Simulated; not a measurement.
# Zn_S (+2) in a 54-atom cell of ZnS (F-43m), part 2 of 2

Wanted: the geometry of Zn_S at charge +2 in ZnS (F-43m), and the states that it brings. We take a cell of 54 host atoms with 1 S taken out and 1 Zn put in.

Plane-wave PAW DFT, r2SCAN; relaxation and single points of a defect supercell at fixed charge in a uniform background.

So far: The structure; Relaxation, r2SCAN.

### Step 3. Levels and charges at this geometry

Level of this step: plane-wave PAW DFT, r2SCAN; single point of a charged defect supercell on the structure relaxed with r2SCAN; PAW set soft_1.

Defect states can disperse in a cell of this size, so the energy is taken again at a 2×2×2 shifted mesh, on the relaxed structure. This run also reports how far each state near the gap is spread.

The sampling is now a 2×2×2 shifted mesh.

File qp2.point/input.yaml:

```yaml
crystal:
  checkpoint: "../qp2.relax.run"
  host: checkpoint
total_charge: 2
basis:
  ecutwfc: 500
  xc_grid: 2
hamiltonian:
  xc: r2scan
  pseudopotentials: { kind: paw, paw: { folder: soft_1 } }
kpoints:
  mp_grid: { grid: [2, 2, 2], shift: [0.5, 0.5, 0.5] }
scf:
  occupations: { method: fermi_dirac, width: 0.01 }
  max_iter: 80
output:
  forces: true
  eigenvalues: true
  charged_corrections:
    epsilon: 6.09
    static_epsilon: 9.21
    defect_position: [0.25, 0.583333, 0.583333]
  eigenstates: { localisation: true }
  populations: true
checkpoint:
  read: "../qp2.relax.run"
  write: "../qp2.point.run"
  compress: false
  write_wavefunctions: false
  write_every: 100000
```

Run with:

```sh
> dft run input.yaml --threads 4 --pin off --max-ram 15073MiB --backend cpu --events-out ev --progress --plain --runs-dir out
```

Numbers of over 12 decimals in the logs are rounded to 6 here.

Output:

```text
[...]
crystal.checkpoint: the structure is that of <dir>, a `relax` run, at its step 6: its result, under r2scan at a charge of 2 e; 54 atoms read, 0 with a starting moment; crystal.structure_sha256 for this input is
[...]
Crystal: 54 atoms, lattice volume = 1057.178 Å³
Basis set: ecut = 500 eV, 26813 PW (Γ), exchange–correlation on 180×180×180 points (8 copies of the dense FFT grid, shifted against one another)
Bands: 299, of which v1, the nominal top of the filled ones, is band 245 counted from 1 (244 counted from 0)
Symmetry: 1 space group operations
[...]
k-points: 4 of 8 (time reversal used)
[...]
Stability of the state it starts from, as read at its close in the unpolarized treatment: not read negative (Ritz values of 1 − χ₀K, real part plus size of imaginary part, from 1.1 to 1.2, by its mixing steps under no symmetry)
[...]
SCF iter   9: F=-116732.705485 eV  HF=-116732.705485 eV  |F-HF|=1.57e-9  |Δ(HF+E_count)|=   2.56e-8  Δρ=1.51e-6  dr2=3.05e-8  dr2_τ=5.11e-10  ethr=2.04e-11  ⟨swp⟩=16.0  Hψ=7244  notcnv=0
SCF 1 converged in 9 iterations: F = -116732.705485 eV  dr2 = 3.05e-8
[...]
SCF converged after 9 iterations
Free energy (F): -116732.705485 eV
[...]
Internal energy: -116732.705485 eV  (E = F + TS)
E sigma→0 (E₀):  -116732.705485 eV
Fermi energy:    6.586909 eV
[...]
--- Forces (eV/Å), atoms counted from 1 ---
  atom   1  Zn     0.02277903     0.02302338     0.02267148
  atom   2  S     -0.01799271    -0.02573042    -0.02532885
  [... 1 atom left out ...]
  atom   4  S      0.00518334    -0.05905747     0.00587021
  [... 3 atoms left out ...]
  atom   8  S      0.00461667     0.00439371    -0.05895659
  [... 1 atom left out ...]
  atom  10  Zn     0.03751396     0.03751222     0.03788919
  [... 6 atoms left out ...]
  atom  17  Zn     0.08832348    -0.04890392    -0.04836951
  [... 11 atoms left out ...]
  atom  29  Zn    -0.04839391     0.08836459    -0.04934871
  [... 3 atoms left out ...]
  atom  33  Zn    -0.04795748    -0.04749528     0.08779314
  [... 1 atom left out ...]
  atom  35  Zn    -0.00219902    -0.00285528    -0.00243864
  [... 10 atoms left out ...]
  atom  46  S     -0.05875535     0.00516464     0.00557300
  [... 1 atom left out ...]
  atom  48  S     -0.04039480     0.03995863    -0.02914039
  [... 3 atoms left out ...]
  atom  52  S     -0.04104485    -0.02856207     0.03995539
  [... 2 atoms left out ...]
  max |Σ_I F_I| component: 8.42e-4 eV/Å
--- Charged-cell corrections in eV (Makov–Payne, q = +2.000 e, ε = 6.090 of the electrons, 9.210 with the ions) ---
[...]
E_corr1          = +1.340772  (monopole, q²α_M/2εL)
  F Makov-Payne    = n/a  (the rows are of the electrons' constant alone; dft place-levels tells what screens the charge)
[...]
--- Band table (eV) ---
[...]
[... further k-points left out ...]
--- Löwdin populations: 54 sites ---
  site symbol       q [e]
     0     Zn     10.6662
     1      S      7.1143
  [... 1 atom left out ...]
     3      S      7.1008
  [... 3 atoms left out ...]
     7      S      7.1008
  [... 1 atom left out ...]
     9     Zn     11.7713
  [... 6 atoms left out ...]
    16     Zn     10.7422
  [... 11 atoms left out ...]
    28     Zn     10.7422
  [... 3 atoms left out ...]
    32     Zn     10.7421
  [... 1 atom left out ...]
    34     Zn     10.7364
  [... 10 atoms left out ...]
    45      S      7.1008
  [... 1 atom left out ...]
    47      S      7.1009
  [... 3 atoms left out ...]
    51      S      7.1009
  [... 2 atoms left out ...]
  spilling = 0.010399 (of n_electrons = 490.000000)
```

Wall time 2.7 min (4 threads of Arm Neoverse V2, shared host); peak memory 7.2 GiB.

Under r2SCAN at a 2×2×2 shifted mesh the largest force component on this structure is 0.09 eV/Å.

From eigenstates.tsv, first k-point; energies on the run's zero. The participation number counts the atoms that a state is spread over, of 54; bands count from 0.

```
spin  band  energy (eV)  occupation  participation  largest share on  share
both   239        4.916        2.00           37.8               S50   0.04
both   240        5.075        2.00           39.1               S36   0.05
both   241        5.091        2.00           39.4               S24   0.04
both   242        5.091        2.00           39.4               S54   0.04
both   243        5.507        2.00           34.2               S24   0.05
both   244        5.507        2.00           34.2               S54   0.05
both   245        8.028        0.00            6.3              Zn10   0.31
both   246        8.242        0.00            6.0              Zn10   0.33
both   247        8.243        0.00            6.0              Zn10   0.33
both   248        8.831        0.00           51.5              Zn35   0.04
both   249        9.489        0.00           33.9              Zn35   0.10
```

Under r2SCAN at the first k-point of a 2×2×2 shifted mesh, the highest filled state is spread over 34 of 54 atoms, and the lowest empty one, 2.52 eV above it, is spread over 6 of 54 atoms.

Löwdin populations of the atoms near the centre, and their excess over far atoms of the same element, which can also hold differences between inequivalent host sites (the log counts sites from 0):

```
atom  distance from the centre (Å)  electrons  excess
Zn10                          0.04     11.771   1.101
Zn17                          2.73     10.742   0.072
Zn29                          2.74     10.742   0.072
Zn33                          2.74     10.742   0.072
Zn35                          2.80     10.736   0.066
 S46                          3.82      7.101  -0.014
 S48                          3.82      7.101  -0.014
  S4                          3.82      7.101  -0.014
```

From the caveats of place-levels on the r2SCAN run of this state at a 2×2×2 shifted mesh, each cut to its opening words:

- charge +2: it parts from the run that its charge is read beside by 2 carriers, of which the mean alone is read, by its potential at epsilon 6.09, taken for that of held [...]
- charge +2: its alignment with the host at atomic sites is doubtful: the mean over the far sites moves by -0.1351 eV from their farther parts to their nearer, more than [...]

### Step 4. Summary of results

| Item | Value |
| --- | --- |
| charge | +2 |
| total moment | none, the run has no spin polarisation |
| energy gained in the first finished relaxation of this state as set up | 2.25 eV, from the randomly displaced start |
| largest displacement from the ideal sites | 0.45 Å |
| neighbours of Zn10 | Zn 2.72, Zn 2.72, Zn 2.72, Zn 2.83, S 3.79, S 3.79, S 3.79, S 3.82, S 3.82, S 3.82, S 3.82, S 3.82, S 3.82 Å |
| correction by place-levels, image charge and alignment (r2SCAN) | 0.77 eV |
| move of Zn10 off its site | 0.05 Å |
| highest filled state at the first k-point | spread over 34 of 54 atoms |
| lowest empty state at the first k-point | 2.52 eV above it, spread over 6 of 54 atoms |

**Reading.** At charge +2 the cell relaxes by 2.25 eV from its start (a figure that depends in part on that start) in its first finished relaxation; after the last one (r2SCAN) atoms stand up to 0.45 Å from the ideal sites; at the first k-point the highest filled state is spread over 34 of 54 atoms and the lowest empty one lies 2.52 eV above it. place-levels (r2SCAN) holds charge +2 at 0 μB, and puts (+2/+1) at 1.38 eV above the valence top, with a gap of 2.70 eV. The energy fell by 2.250 eV from the randomly displaced start; against the sites as typed, Zn35 ends farthest off, by 0.45 Å, once the mean shift is taken out. Against a neutral run at the same places, place-levels reads the difference in charge as narrow (1.28 Å where it is widest against the cell, wide from 1.62 Å); the carrier so read can be that of either run. Limits: r2SCAN makes the gap too small and tends to spread out bound carriers.

[Logs are printed without paths, hosts, clocks, repeated set-up lines and the standing remarks that a program may print on its own settings, such as how far it seeks lower states.]

[Hosts, paths, dates, database ids (printed as entryN), source tags and the programs' standing remarks are cut or masked in the printed files.]

[A defect's name tells the site on which it was built; relaxed atoms can leave that site.]

[For some hosts the program warned that the k-mesh of the response run may be too coarse for force constants and the static dielectric constant; such warnings are not shown here.]
